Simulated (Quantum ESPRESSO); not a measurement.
# Bands by layer and vacuum level of bilayer T-MgI2, part 2 of 8

How far below the vacuum do the levels of bilayer T-MgI2 lie, and where along the normal do they sit?

Quantum ESPRESSO 7.5; DFT, PBEsol, plane waves, ultrasoft GBRV pseudopotentials, scalar-relativistic (the session's first sound run).

So far, gap on the k-mesh (eV): step 2 (the crystal that the slab is cut from: self-consistent run) 3.43.

The database entry behind the starting cell has ideal inner coordinates that were not refined, so it need not match the best structure at ambient conditions.

## Step 3: The crystal that the slab is cut from: levels for the DOS

The levels for the density of states are solved on the fixed potential, without another SCF cycle.

Input file nscf.in:

```
&control
  calculation = 'nscf'
  prefix = 'pes'
  outdir = './tmp'
  pseudo_dir = './pp'
  verbosity = 'high'
/
&system
  ibrav = 0
  nat = 3
  ntyp = 2
  ecutwfc = 40.0
  ecutrho = 200.0
  occupations = 'smearing'
  nbnd = 24
  smearing = 'fd'
  degauss = 0.00147
/
&electrons
  conv_thr = 1.8e-08
  mixing_beta = 0.5
  electron_maxstep = 120
  diago_full_acc = .true.
/
ATOMIC_SPECIES
I 126.9045 i_pbesol_v1.uspp.F.UPF
Mg 24.3050 mg_pbesol_v1.4.uspp.F.UPF
CELL_PARAMETERS angstrom
 4.140000000 0.000000000 0.000000000
 -2.070000000 3.585345172 0.000000000
 0.000000000 0.000000000 6.880000000
ATOMIC_POSITIONS crystal
I 0.666666667 0.333333333 0.750000000
I 0.333333333 0.666666667 0.250000000
Mg 0.000000000 0.000000000 0.000000000
K_POINTS automatic
12 12 6 0 0 0
```

Launch:

```bash
OMP_NUM_THREADS=1 mpirun -n 4 pw.x -nk 4 -in nscf.in > nscf.out
```

The program printed:

```text
[banner, memory and clock lines left out]
Program PWSCF v.7.5 starts

          URL

     Atomic positions and unit cell read from directory:
     ./tmp/pes.save/

     Message from routine setup:
     using ibrav=0 with symmetry is DISCOURAGED, use correct ibrav instead

     G-vector sticks info

     bravais-lattice index     =            0
     lattice parameter (alat)  =       7.8235  a.u.
     unit-cell volume          =     689.1541 (a.u.)^3
     number of atoms/cell      =            3
     number of atomic types    =            2
     number of electrons       =        24.00
     number of Kohn-Sham states=           24
     kinetic-energy cutoff     =      40.0000  Ry
     charge density cutoff     =     200.0000  Ry
     Exchange-correlation= SLA  PW   PSX  PSC
                           (   1   4  10   8   0   0   0)

     celldm(1)=   7.823466  celldm(2)=   0.000000  celldm(3)=   0.000000
     celldm(4)=   0.000000  celldm(5)=   0.000000  celldm(6)=   0.000000

     crystal axes: (cart. coord. in units of alat)
               a(1) = (   1.000000   0.000000   0.000000 )
               a(2) = (  -0.500000   0.866025   0.000000 )
               a(3) = (   0.000000   0.000000   1.661836 )

     reciprocal axes: (cart. coord. in units 2 pi/alat)
               b(1) = (  1.000000  0.577350 -0.000000 )
               b(2) = (  0.000000  1.154701  0.000000 )
               b(3) = (  0.000000 -0.000000  0.601744 )

     PseudoPot. # 1 for I  read from file:
     ./pp/i_pbesol_v1.uspp.F.UPF
     Pseudo is Ultrasoft + core correction, Zval =  7.0
     Generated by new atomic code, or converted to UPF format
     Using radial grid of  893 points,  6 beta functions with:
                l(1) =   0
                l(2) =   0
                l(3) =   1
                l(4) =   1
                l(5) =   2
                l(6) =   2
     Q(r) pseudized with  8 coefficients,  rinner =    1.500   1.500   1.500
                                                       1.500   1.500

     PseudoPot. # 2 for Mg read from file:
     ./pp/mg_pbesol_v1.4.uspp.F.UPF
     Pseudo is Ultrasoft, Zval = 10.0
     Generated by new atomic code, or converted to UPF format
     Using radial grid of  821 points,  7 beta functions with:
                l(1) =   0
                l(2) =   0
                l(3) =   0
                l(4) =   1
                l(5) =   1
                l(6) =   2
                l(7) =   2
     Q(r) pseudized with  8 coefficients,  rinner =    1.200   1.200   1.200
                                                       1.200   1.200

     atomic species   valence    mass     pseudopotential
     I                 7.00   126.90450     I ( 1.00)
     Mg               10.00    24.30500     Mg( 1.00)

     12 Sym. Ops., with inversion, found

                                    s                        frac. trans.

      isym =  1     identity

 cryst.   s( 1) = (     1          0          0      )
                  (     0          1          0      )
                  (     0          0          1      )

 cart.    s( 1) = (  1.0000000  0.0000000  0.0000000 )
                  (  0.0000000  1.0000000  0.0000000 )
                  (  0.0000000  0.0000000  1.0000000 )

      isym =  2     180 deg rotation - cart. axis [1,0,0]

 cryst.   s( 2) = (     1          0          0      )
                  (    -1         -1          0      )
                  (     0          0         -1      )

 cart.    s( 2) = (  1.0000000  0.0000000  0.0000000 )
                  (  0.0000000 -1.0000000  0.0000000 )
                  (  0.0000000  0.0000000 -1.0000000 )

      isym =  3     120 deg rotation - cryst. axis [0,0,1]

 cryst.   s( 3) = (     0          1          0      )
                  (    -1         -1          0      )
                  (     0          0          1      )

 cart.    s( 3) = ( -0.5000000 -0.8660254  0.0000000 )
                  (  0.8660254 -0.5000000  0.0000000 )
                  (  0.0000000  0.0000000  1.0000000 )

      isym =  4     120 deg rotation - cryst. axis [0,0,-1]

 cryst.   s( 4) = (    -1         -1          0      )
                  (     1          0          0      )
                  (     0          0          1      )

 cart.    s( 4) = ( -0.5000000  0.8660254  0.0000000 )
                  ( -0.8660254 -0.5000000  0.0000000 )
                  (  0.0000000  0.0000000  1.0000000 )

      isym =  5     180 deg rotation - cryst. axis [0,1,0]

 cryst.   s( 5) = (    -1         -1          0      )
[...]
cart.    s( 5) = ( -0.5000000 -0.8660254  0.0000000 )
[...]
isym =  6     180 deg rotation - cryst. axis [1,1,0]

 cryst.   s( 6) = (     0          1          0      )
[...]
cart.    s( 6) = ( -0.5000000  0.8660254  0.0000000 )
[...]
isym =  7     inversion

 cryst.   s( 7) = (    -1          0          0      )
[...]
cart.    s( 7) = ( -1.0000000  0.0000000  0.0000000 )
[...]
isym =  8     inv. 180 deg rotation - cart. axis [1,0,0]

 cryst.   s( 8) = (    -1          0          0      )
[...]
cart.    s( 8) = ( -1.0000000  0.0000000  0.0000000 )
[...]
isym =  9     inv. 120 deg rotation - cryst. axis [0,0,1]

 cryst.   s( 9) = (     0         -1          0      )
[...]
cart.    s( 9) = (  0.5000000  0.8660254  0.0000000 )
[...]
isym = 10     inv. 120 deg rotation - cryst. axis [0,0,-1]

 cryst.   s(10) = (     1          1          0      )
[...]
cart.    s(10) = (  0.5000000 -0.8660254  0.0000000 )
[...]
isym = 11     inv. 180 deg rotation - cryst. axis [0,1,0]

 cryst.   s(11) = (     1          1          0      )
                  (     0         -1          0      )
                  (     0          0          1      )

 cart.    s(11) = (  0.5000000  0.8660254  0.0000000 )
                  (  0.8660254 -0.5000000  0.0000000 )
                  (  0.0000000  0.0000000  1.0000000 )

      isym = 12     inv. 180 deg rotation - cryst. axis [1,1,0]

 cryst.   s(12) = (     0         -1          0      )
                  (    -1          0          0      )
                  (     0          0          1      )

 cart.    s(12) = (  0.5000000 -0.8660254  0.0000000 )
                  ( -0.8660254 -0.5000000  0.0000000 )
                  (  0.0000000  0.0000000  1.0000000 )

   Cartesian axes

     site n.     atom                  positions (alat units)
         1        I      tau(   1) = (   0.5000000   0.2886751   1.2463768  )
[...]
occupation numbers
     1.0000   1.0000   1.0000   1.0000   1.0000   1.0000   1.0000   1.0000
     1.0000   1.0000   1.0000   1.0000   0.0000   0.0000   0.0000   0.0000
     0.0000   0.0000   0.0000   0.0000   0.0000   0.0000   0.0000   0.0000

          k = 0.0000 0.0000 0.2006 (  2918 PWs)   bands (ev):

   -71.7390 -38.6919 -38.6919 -38.6886  -8.7615  -8.3594   0.1418   2.0695
     2.9020   2.9020   3.1138   3.1138   7.5463   7.9969   9.8076   9.8076
    10.7625  11.1121  11.1121  11.9984  13.3275  13.5648  13.5648  14.2534

     occupation numbers
     1.0000   1.0000   1.0000   1.0000   1.0000   1.0000   1.0000   1.0000
[...]
k = 0.0000 0.0000-0.3009 (  2954 PWs)   bands (ev):

[...]
occupation numbers
[...]
k = 0.0000 0.0962 0.0000 (  2937 PWs)   bands (ev):

[...]
occupation numbers
[...]
k = 0.0000 0.0962 0.1003 (  2932 PWs)   bands (ev):

[...]
occupation numbers
[...]
k = 0.0000 0.0962 0.2006 (  2928 PWs)   bands (ev):

[...]
occupation numbers
[...]
k = 0.0000 0.0962-0.3009 (  2936 PWs)   bands (ev):

[...]
occupation numbers
[...]
k = 0.0000 0.1925 0.0000 (  2923 PWs)   bands (ev):

[...]
occupation numbers
[...]
k = 0.0000 0.1925 0.1003 (  2933 PWs)   bands (ev):

[...]
occupation numbers
[...]
k = 0.0000 0.1925 0.2006 (  2936 PWs)   bands (ev):

[...]
occupation numbers
[...]
k = 0.0000 0.1925-0.3009 (  2928 PWs)   bands (ev):

[...]
occupation numbers
[...]
k = 0.0000 0.2887 0.0000 (  2930 PWs)   bands (ev):

[...]
occupation numbers
[...]
k = 0.0000 0.2887 0.1003 (  2943 PWs)   bands (ev):

[...]
occupation numbers
[...]
k = 0.0000 0.2887 0.2006 (  2945 PWs)   bands (ev):

[...]
occupation numbers
[...]
k = 0.0000 0.2887-0.3009 (  2944 PWs)   bands (ev):

[...]
occupation numbers
[...]
k = 0.0000 0.3849 0.0000 (  2928 PWs)   bands (ev):

[...]
k = 0.0000 0.3849 0.1003 (  2944 PWs)   bands (ev):

[...]
k = 0.0000 0.3849 0.2006 (  2946 PWs)   bands (ev):

[...]
k = 0.0000 0.3849-0.3009 (  2954 PWs)   bands (ev):

[...]
k = 0.0000 0.4811 0.0000 (  2938 PWs)   bands (ev):

[...]
k = 0.0000 0.4811-0.3009 (  2942 PWs)   bands (ev):

[...]
k = 0.0000-0.5774 0.0000 (  2930 PWs)   bands (ev):

[...]
k = 0.0000-0.5774 0.1003 (  2960 PWs)   bands (ev):

[...]
k = 0.0000-0.5774 0.2006 (  2952 PWs)   bands (ev):

[...]
k = 0.0000-0.5774-0.3009 (  2944 PWs)   bands (ev):

[...]
k = 0.0833 0.1443-0.3009 (  2934 PWs)   bands (ev):

[...]
k = 0.0833 0.2406-0.3009 (  2942 PWs)   bands (ev):

[...]
k = 0.0833 0.3368-0.3009 (  2940 PWs)   bands (ev):

[...]
k = 0.0833 0.4330-0.3009 (  2944 PWs)   bands (ev):

[...]
k = 0.0833 0.5292-0.3009 (  2948 PWs)   bands (ev):

[...]
k = 0.1667 0.2887-0.3009 (  2930 PWs)   bands (ev):

[...]
k = 0.1667 0.3849-0.3009 (  2934 PWs)   bands (ev):

[...]
k = 0.1667 0.4811-0.3009 (  2952 PWs)   bands (ev):

[...]
k = 0.1667 0.5774-0.3009 (  2964 PWs)   bands (ev):

[...]
k = 0.2500 0.4330 0.1003 (  2945 PWs)   bands (ev):

[...]
k = 0.2500 0.4330 0.2006 (  2957 PWs)   bands (ev):

[...]
k = 0.2500 0.4330-0.3009 (  2962 PWs)   bands (ev):

[...]
k = 0.2500 0.5292 0.0000 (  2943 PWs)   bands (ev):

[...]
k = 0.2500 0.5292 0.1003 (  2952 PWs)   bands (ev):

[...]
k = 0.2500 0.5292 0.2006 (  2962 PWs)   bands (ev):

[...]
k = 0.3333 0.5774 0.0000 (  2928 PWs)   bands (ev):

[...]
k = 0.3333 0.5774 0.1003 (  2928 PWs)   bands (ev):

[...]
k = 0.3333 0.5774 0.2006 (  2982 PWs)   bands (ev):

[...]
k = 0.0000 0.1925-0.1003 (  2933 PWs)   bands (ev):

[...]
k = 0.0000 0.1925-0.2006 (  2936 PWs)   bands (ev):

[...]
k = 0.0000 0.2887-0.1003 (  2943 PWs)   bands (ev):

[...]
k = 0.0000 0.2887-0.2006 (  2945 PWs)   bands (ev):

[...]
k = 0.0000 0.3849-0.1003 (  2944 PWs)   bands (ev):

[...]
k = 0.0000 0.3849-0.2006 (  2946 PWs)   bands (ev):

[...]
k = 0.0000 0.4811-0.1003 (  2948 PWs)   bands (ev):

[...]
k = 0.0000 0.4811-0.2006 (  2947 PWs)   bands (ev):

[...]
k =-0.0833 0.2406-0.1003 (  2937 PWs)   bands (ev):

[...]
k =-0.0833 0.2406-0.2006 (  2940 PWs)   bands (ev):

[...]
k =-0.0833 0.3368-0.1003 (  2945 PWs)   bands (ev):

[...]
k =-0.0833 0.3368-0.2006 (  2939 PWs)   bands (ev):

[...]
k =-0.0833 0.4330-0.1003 (  2941 PWs)   bands (ev):

[...]
k =-0.0833 0.4330-0.2006 (  2942 PWs)   bands (ev):

[...]
k =-0.0833 0.5292-0.1003 (  2951 PWs)   bands (ev):

[...]
occupation numbers
[...]
k =-0.0833 0.5292-0.2006 (  2945 PWs)   bands (ev):

[...]
occupation numbers
[...]
k =-0.1667 0.3849-0.1003 (  2943 PWs)   bands (ev):

[...]
occupation numbers
[...]
k =-0.1667 0.3849-0.2006 (  2935 PWs)   bands (ev):

[...]
occupation numbers
[...]
k =-0.1667 0.4811-0.1003 (  2945 PWs)   bands (ev):

[...]
occupation numbers
[...]
k =-0.1667 0.4811-0.2006 (  2957 PWs)   bands (ev):

[...]
occupation numbers
[...]
k =-0.2500 0.5292-0.1003 (  2952 PWs)   bands (ev):

[...]
occupation numbers
[...]
1.0000   1.0000   1.0000   1.0000   0.0000   0.0000   0.0000   0.0000
     0.0000   0.0000   0.0000   0.0000   0.0000   0.0000   0.0000   0.0000

          k =-0.2500 0.5292-0.2006 (  2962 PWs)   bands (ev):

   -71.7390 -38.6928 -38.6925 -38.6884  -8.0525  -7.9866  -0.0634   0.3545
     0.8311   1.2691   2.3146   2.5891   7.5118   8.7891   9.2961  10.3118
    10.8091  11.7339  12.0546  12.8212  14.1929  14.4279  15.6083  16.6297

     occupation numbers
     1.0000   1.0000   1.0000   1.0000   1.0000   1.0000   1.0000   1.0000
     1.0000   1.0000   1.0000   1.0000   0.0000   0.0000   0.0000   0.0000
     0.0000   0.0000   0.0000   0.0000   0.0000   0.0000   0.0000   0.0000

     the Fermi energy is     4.9763 ev
     (compare with:     4.9766 eV, computed in scf)

     XML data file, pseudopotentials, collected wavefunctions

                                        0.00s GPU  (    1452 calls)
```

Elapsed: 30 s, on 4 MPI ranks of Arm Neoverse V1, shared host.

Numbers from this step:

```yaml
fermi_energy: 4.976 eV
```

[end of part 2 of 8]

[Logs are printed without paths, hosts, clocks, repeated set-up lines and the standing remarks that a program may print on its own settings, such as how far it seeks lower states.]

[Hosts, paths, dates, database ids (printed as entryN), source tags and the programs' standing remarks are cut or masked in the printed files.]

[Maps of the electrostatic potential energy from the unnamed code leave out the sawtooth potential of an applied field or a dipole correction, so their vacuum need not be flat; work functions include it.]
